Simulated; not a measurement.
# AgP2 (P2_1/c): Bi_P, q = 0, part 2 of 2

One charge state (0) of a substitutional impurity in AgP2 (P2_1/c), run in a cell of 48 host atoms with 1 P taken out and 1 Bi put in.

Plane-wave PAW DFT, PBEsol; relaxation and single points of a defect supercell.

So far: Starting point; Geometry, PBEsol.

### Step 3. Levels and charges at this geometry

Level of this step: plane-wave PAW DFT, PBEsol; single point of a neutral defect supercell on the structure relaxed with PBEsol.

This run also reports how far each state near the gap is spread, and the spin density at the nuclei.

The input, q0_M2.point/input.yaml:

```yaml
crystal:
  checkpoint: "../q0_M2.relax.run"
  host: checkpoint
basis:
  ecutwfc: 420
  xc_grid: 2
hamiltonian:
  xc: pbesol
kpoints:
  mp_grid: { grid: [1, 1, 1] }
magnetization:
  spin_polarized: true
  initial_magnetization: 2
  spin_locking: { lock_magnetization: hard }
scf:
  occupations: { method: fixed }
  max_iter: 100
output:
  forces: true
  eigenvalues: true
  charged_corrections:
    epsilon: [[14.66, 0.0, -0.04], [0.0, 16.75, 0.0], [-0.04, 0.0, 15.66]]
    static_epsilon: [15.1, 17.79, 16.13]
    defect_position: [0.254873, 0.502088, 0.341216]
  eigenstates: { localisation: true }
  populations: true
  efg: {}
  band_densities: [{ bands: [v1, v1] }, { bands: [c1, c1] }]
  write_density: true
  write_potential: true
  volumetric_format: npy
checkpoint:
  read: "../q0_M2.relax.run"
  write: "../q0_M2.point.run"
  compress: false
  write_wavefunctions: false
  write_every: 100000
```

The run is started by

```console
dft run input.yaml --threads 4 --pin off --max-ram 6594MiB --backend cpu --events-out ev --progress --plain --runs-dir out
```

Numbers of over 12 decimals in the logs are rounded to 6 here.

Log:

```text
[...]
crystal.checkpoint: the structure is that of <dir>, a `relax` run, at its step 13: its result, under pbesol at a charge of 0 e; 48 atoms read, 0 with a starting moment; crystal.structure_sha256 for this input is
Ag, Bi: output.efg is read without spin–orbit coupling, which moves field gradients at and beside such atoms by some per cent and up to a factor of two; PAW files take it under magnetization.noncollinear and magnetization.spin_orbit
[...]
Crystal: 48 atoms, lattice volume = 876.677 Å³
Basis set: ecut = 420 eV, 17181 PW (Γ), exchange–correlation on 180×128×180 points (8 copies of the dense FFT grid, shifted against one another)
Bands: 286, of which v1, the nominal top of the filled ones, is band 237 counted from 1 (236 counted from 0)
Symmetry: 1 space group operations
[...]
k-points: 1
[...]
Stability of the state it starts from, as read at its close in the collinear treatment: not read negative (Ritz values of 1 − χ₀K, real part plus size of imaginary part, from 1.1 to 1.4, by its mixing steps under no symmetry); [...]
Starting moments: Σ|m| = 2 μB on 48 of 48 sites; this step starts from the density that it was given
[...]
SCF iter   1: F=—  HF=-155539.556646 eV  |F-HF|=—  |Δ(HF+E_count)|=         —  Δρ=1.03e-6 (↑1.01e-6 ↓1.03e-6)  dr2=4.14e-8  dr2_m=2.84e-10  M=2.000 μB ∫|m|=2.061 μB  β_m=0.30  ethr=2.77e-11  ⟨swp⟩=3.5  Hψ=1426  notcnv=0
[...]
SCF iter   2: F=-155539.556646 eV  HF=-155539.556646 eV  |F-HF|=4.74e-9  |Δ(HF+E_count)|=   5.53e-9  Δρ=4.95e-7 (↑4.95e-7 ↓4.95e-7)  dr2=1.11e-8  dr2_m=1.59e-10  M=2.000 μB ∫|m|=2.061 μB  ethr=8.74e-12  ⟨swp⟩=8.0  Hψ=3098  notcnv=0
SCF 1 converged in 2 iterations: F = -155539.556646 eV  dr2 = 1.11e-8
[...]
SCF converged after 2 iterations
[...]
Magnetization: 2.0000 μB (238.0000 up, 236.0000 down)
Absolute magnetization: 2.0674 μB (∫|ρ↑−ρ↓|, with the PAW one-centre terms)
[...]
Per-site moments (μB) at R_I (Å): [(0.021309, 1.010024), (0.0082866, 1.007448), (0.012572, 1.003382), [... 45 left out ...]
Free energy (F): -155539.556646 eV
[...]
Internal energy: -155539.556646 eV  (E = F + TS)
E sigma→0 (E₀):  -155539.556646 eV
Fermi energy:    11.115635 (↑ 11.574106, ↓ 10.486342) eV
[...]
--- Forces (eV/Å), atoms counted from 1 ---
  atom   1  Ag    -0.00012327     0.00153351     0.00020505
  atom   2  Ag    -0.00126830    -0.00254210    -0.00130984
  [... 13 atoms left out ...]
  atom  16  Ag    -0.00564564    -0.00669178     0.00431080
  [... 4 atoms left out ...]
  atom  21  P      0.00048051     0.00533085     0.00317786
  [... 3 atoms left out ...]
  atom  25  P      0.00225416     0.00366288    -0.00083622
  [... 1 atom left out ...]
  atom  27  P      0.00481942    -0.00595727    -0.00014517
  [... 2 atoms left out ...]
  atom  30  Bi     0.00860845     0.00363098    -0.00276952
  [... 3 atoms left out ...]
  atom  34  P     -0.00075176     0.00182364     0.01004349
  [... 2 atoms left out ...]
  atom  37  P      0.00032510    -0.00881650     0.00499528
  [... 3 atoms left out ...]
  atom  41  P     -0.00154786     0.00229407    -0.00629116
  [... 4 atoms left out ...]
  atom  46  P      0.00557840     0.00454158     0.00302309
  [... 2 atoms left out ...]
  max |Σ_I F_I| component: 3.07e-5 eV/Å
--- PAW observables at the nuclei: V_zz in 10²¹ V/m², potentials from the cell's mean, atoms counted from 1 ---
  atom   1  Ag V_zz =    -6.062080   η = 0.7644   by run symmetry: allowed
            electrostatic potential = -7476.224687 V   contact ρ = 946999.749241 e/Å³   contact ρ_s (e/Å³): all electrons +0.123625, valence +0.171213
  [... 28 lines on atoms farther from the defect left out ...]
  atom  16  Ag V_zz =    -9.018849   η = 0.6600   by run symmetry: allowed
[...]
atom  21  P  V_zz =    +5.401987   η = 0.9578   by run symmetry: allowed
[...]
atom  25  P  V_zz =    -7.150864   η = 0.1289   by run symmetry: allowed
[...]
atom  27  P  V_zz =    -6.054850   η = 0.5153   by run symmetry: allowed
[...]
atom  30  Bi V_zz =   -26.769398   η = 0.6937   by run symmetry: allowed
[...]
atom  34  P  V_zz =    +7.708813   η = 0.5813   by run symmetry: allowed
[...]
atom  37  P  V_zz =    +6.417465   η = 0.9770   by run symmetry: allowed
[...]
atom  41  P  V_zz =    -7.927389   η = 0.9589   by run symmetry: allowed
[...]
atom  46  P  V_zz =    -7.685660   η = 0.8020   by run symmetry: allowed
[...]
--- Band table (eV) ---
[...]
--- Löwdin populations: 48 sites ---
  site symbol       q [e]    m [muB]
     0     Ag     18.4612     0.0212
     1     Ag     18.4445     0.0079
  [... 13 atoms left out ...]
    15     Ag     18.5244     0.0363
  [... 4 atoms left out ...]
    20      P      5.0563     0.0817
  [... 3 atoms left out ...]
    24      P      4.9240     0.0338
  [... 1 atom left out ...]
    26      P      4.9257     0.0569
  [... 2 atoms left out ...]
    29     Bi     14.7077     0.0550
  [... 3 atoms left out ...]
    33      P      5.4114     0.0608
  [... 2 atoms left out ...]
    36      P      5.4095     0.0249
  [... 3 atoms left out ...]
    40      P      5.2832     0.0268
  [... 4 atoms left out ...]
    45      P      5.2837     0.0244
  [... 2 atoms left out ...]
  spilling = 0.010475 (of n_electrons = 474.000000)
--- Band densities, each state counted as filled ---
  window                                       electrons  max residual (eV)  cut levels
  bands: [v1, v1]                    1.000000 + 1.000000             2.0e-5           0
  bands: [c1, c1]                    1.000000 + 1.000000             1.9e-5           0
```

Run time: 9.5 s. Hardware: 4 threads of AMD EPYC 9R45, shared host; peak memory 1.8 GiB; 34 s of CPU time.

States next to the filling edge at the first k-point, on the run's own zero (eigenstates.tsv). The participation number counts the atoms that a state is spread over, of 48; bands count from 0.

```csv
spin,band,energy (eV),occupation,participation,largest share on,share
down,230,9.949,1.00,34.7,P45,0.07
down,231,9.968,1.00,39.7,P22,0.05
down,232,10.026,1.00,28.5,P40,0.06
down,233,10.120,1.00,33.4,P47,0.07
down,234,10.351,1.00,39.6,P18,0.05
down,235,10.486,1.00,38.6,P48,0.06
down,236,10.657,0.00,43.1,P21,0.04
down,237,11.670,0.00,42.5,P22,0.04
down,238,11.805,0.00,35.6,Bi30,0.06
down,239,11.924,0.00,40.6,P25,0.04
down,240,11.944,0.00,39.1,P22,0.05
up,232,9.995,1.00,27.5,P40,0.07
up,233,10.082,1.00,32.4,P47,0.07
up,234,10.313,1.00,39.5,P18,0.05
up,235,10.448,1.00,38.5,P48,0.06
up,236,10.586,1.00,43.4,P21,0.04
up,237,11.574,1.00,40.7,P22,0.04
up,238,11.760,0.00,37.4,Bi30,0.06
up,239,11.878,0.00,40.2,P25,0.04
up,240,11.898,0.00,39.0,P22,0.05
up,241,11.980,0.00,41.2,P17,0.04
up,242,12.008,0.00,32.7,P25,0.06
```

Under PBEsol at the zone centre alone, the highest filled state is spin up, spread over 41 of 48 atoms, and the lowest empty one, 0.92 eV below it, is spin down, spread over 43 of 48 atoms.

Löwdin populations of the atoms near the centre, and their excess over far atoms of the same element, which can also hold differences between inequivalent host sites (the log counts sites from 0):

```csv
atom,distance from the centre (Å),electrons,excess
Bi30,0.43,14.708,-
P37,2.33,5.410,0.298
P21,2.44,5.056,-0.055
P34,2.50,5.411,0.300
Ag16,3.27,18.524,0.074
P46,3.45,5.284,0.172
P27,3.50,4.926,-0.186
Ag1,3.50,18.461,0.011
```

The largest moments in the atoms' spheres: P22 0.04, P20 0.04, P21 0.04, P34 0.03, P38 0.03, P48 0.03 μB.

Contact couplings A = (2/3) μ0 ge μB gN μN ρs / (2S h), for each element's most abundant magnetic isotope:

```csv
atom,isotope,distance from the centre (Å),contact spin density (e/Å³),A (MHz)
P48,31P,4.34,1.52,203.9
P45,31P,6.09,1.23,165.7
Bi30,209Bi,0.43,3.00,162.5
P34,31P,2.50,1.19,160.0
P22,31P,4.74,1.17,157.7
P38,31P,5.18,1.05,140.4
P35,31P,6.05,0.909,121.9
P27,31P,3.50,0.846,113.5
P42,31P,3.81,0.781,104.8
P40,31P,6.66,0.552,74.0
```

Spin density in the ac plane at fractional y = 0.505, through the centre, with atoms of Ag and P and Bi within 0.45 Å of it.

Ten even steps from '0' (-0.07 × 1e-2 e/Å³) to '9' (2.34 × 1e-2 e/Å³), each cell a mean:
```
000011222110123100014410000123310000
000011122110011000123200001355200000
000011121100000011110000002541000000
000111111000000000000111011000000000
000111100000000000001221000000000010
000000000000000000000110000010001210
000000000000000000000000000100001210
000000000000000110000000000011001110
011110000011111100000000000331000000
111111000111111000000000036520000011
111121000111110000000001344210111541
002641001111100000000012221111027720
038721001121000000000111111100132000
167210001210000000001111111100000000
232000012110011000111100011000000011
002210010101110000110000000000000000
356520000012100001100000000000000000
457510001232100111210000000000000013
254100024541001234200000000000000111
210000246310001221000000000000000000
000001221243000110000000000000000000
000000138951001221000000000000000000
000001588521112442000010000000010000
000012443211146520001430000001111000
```
Columns run along a (12.7 Å), rows up along c (12.7 Å). Atoms in or near the plane, at fractional coordinates: Ag at (0.08, 0.46), Ag at (0.58, 0.96), Ag at (0.42, 0.04), Ag at (0.91, 0.53), P at (0.24, 0.14), P at (0.74, 0.65), Bi at (0.29, 0.39), P at (0.77, 0.85), P at (0.01, 0.24), P at (0.55, 0.76), P at (0.46, 0.25), P at (0.96, 0.74).

Electrostatic potential energy in the ac plane at fractional y = 0.505, through the centre, with atoms of Ag and P and Bi within 0.45 Å of it. With pseudopotentials it is smooth inside the atoms' cores, unlike the true potential.

Ten even steps from '0' (-57 eV) to '9' (14 eV), each cell a mean:
```
999999999998655689853346899999999999
999999999998788998644468999875689999
999999999999999998667899997311489999
767999999999999999888778862003799998
137999999999999999852147741258999862
168999999999999997300268766788888400
799999999999999984003799987534785113
999999999999999975568999861004886568
899999999999999988999998610048998888
789999999999999999999998534799997655
899866789999999999999998888999964335
986445799999999999999999999998643357
853346899988778999999999999997545689
644479998742368999999999999998778998
667899985100379999999999999999999998
888899850003799998667899999999999999
755788741368999852137999999999999999
103798777888998400169999999999999984
027999998756785113799999999999999730
589999973114886678999999999999998522
999999620037998887889999999999998778
999997311589997545689999899999999999
999997668999964335799866789999999999
999999999999643357986444699999999999
```
Columns run along a (12.7 Å; values clipped at the 3rd and 97th percentile), rows up along c (12.7 Å). Atoms in or near the plane, at fractional coordinates: Ag at (0.08, 0.46), Ag at (0.58, 0.96), Ag at (0.42, 0.04), Ag at (0.91, 0.53), P at (0.24, 0.14), P at (0.74, 0.65), Bi at (0.29, 0.39), P at (0.77, 0.85), P at (0.01, 0.24), P at (0.55, 0.76), P at (0.46, 0.25), P at (0.96, 0.74).

Valence density in the ac plane at fractional y = 0.505, through the centre, with atoms of Ag and P and Bi within 0.45 Å of it. It is the smooth field of the valence electrons, not physical close to the nuclei.

Ten steps, logarithmic in the rise over the least value, from '0' (0 e/Å³) to '9' (17 e/Å³), each cell a mean:
```
000000000013677521379986210001221100
000000000012332112588852101123321000
111110000011110013555322122222321000
232110000000000012223333333112210012
232100000000000011233333332332211222
221000000000000012311333333332223321
221000000000000123222221223333333323
210000000000001123322101232123333332
321000000000001122110001221232222233
421112211000000010000012332211124676
312355421000000000000012221101258997
236887420000111000000011100002589974
379986210012321100000000000013687531
688852111355532000000000000013442112
565321124676521000111100000011110013
232222246775310012232110000000000012
333322356542111222232100000000000012
223322233222223321221000000000000123
123211122333333323321000000000001231
321001223223333332211000000000012332
100001221133222234321000000000012222
000012322221124677521112211000011110
000012322101258997322355421000000000
000111110002589974236897520000000000
```
Columns run along a (12.7 Å), rows up along c (12.7 Å). Atoms in or near the plane, at fractional coordinates: Ag at (0.08, 0.46), Ag at (0.58, 0.96), Ag at (0.42, 0.04), Ag at (0.91, 0.53), P at (0.24, 0.14), P at (0.74, 0.65), Bi at (0.29, 0.39), P at (0.77, 0.85), P at (0.01, 0.24), P at (0.55, 0.76), P at (0.46, 0.25), P at (0.96, 0.74).

### Step 4. What came out

```yaml
charge: 0
total_moment: 2.00 μB, locked in the input
energy_over_the_lowest_state_of_this_charge_uncorrected: 1.01 eV
energy_gained_in_the_first_finished_relaxation_of_this_state_as_set_up: 4.79 eV, from the randomly displaced start
largest_displacement_from_the_ideal_sites: 0.84 Å
neighbours_of_bi30: P 2.60, P 2.61, P 2.64, Ag 2.90, P 3.38, P 3.41, Ag 3.45 Å
move_of_bi30_off_its_site: 0.43 Å
highest_filled_state_at_the_first_k_point: spin up, spread over 41 of 48 atoms
lowest_empty_state_at_the_first_k_point: 0.92 eV below it, spin down, spread over 43 of 48 atoms
```

What this shows: At charge 0 the cell relaxes by 4.79 eV from its start (a figure that depends in part on that start) in its first finished relaxation; after the last one (PBEsol) atoms stand up to 0.84 Å from the ideal sites; at the first k-point the highest filled state is spread over 41 of 48 atoms and the lowest empty one lies 0.92 eV below it. Another run of this charge, with another spin or start, lies 1.01 eV lower under PBEsol at the zone centre alone, so this is not the ground state. The energy fell by 4.788 eV from the randomly displaced start; against the sites as typed, Ag16 ends farthest off, by 0.84 Å, once the mean shift is taken out. Under PBEsol the spin or a carrier reads as spread out; as far as it is, those hyperfine couplings shrink as the cell grows and aren't those of a centre alone. Limits: sampling at the zone centre alone can move energies of charged and open-shell states by tenths of an eV or more in cells of this size; PBEsol makes the gap too small and tends to spread out bound carriers; spin–orbit coupling, which can matter with heavy atoms, is left out.

[Logs are printed without paths, hosts, clocks, repeated set-up lines and the standing remarks that a program may print on its own settings, such as how far it seeks lower states.]

[Hosts, paths, dates, database ids (printed as entryN), source tags and the programs' standing remarks are cut or masked in the printed files.]

[A defect's name tells the site on which it was built; relaxed atoms can leave that site.]

[For some hosts the program warned that the k-mesh of the response run may be too coarse for force constants and the static dielectric constant; such warnings are not shown here.]
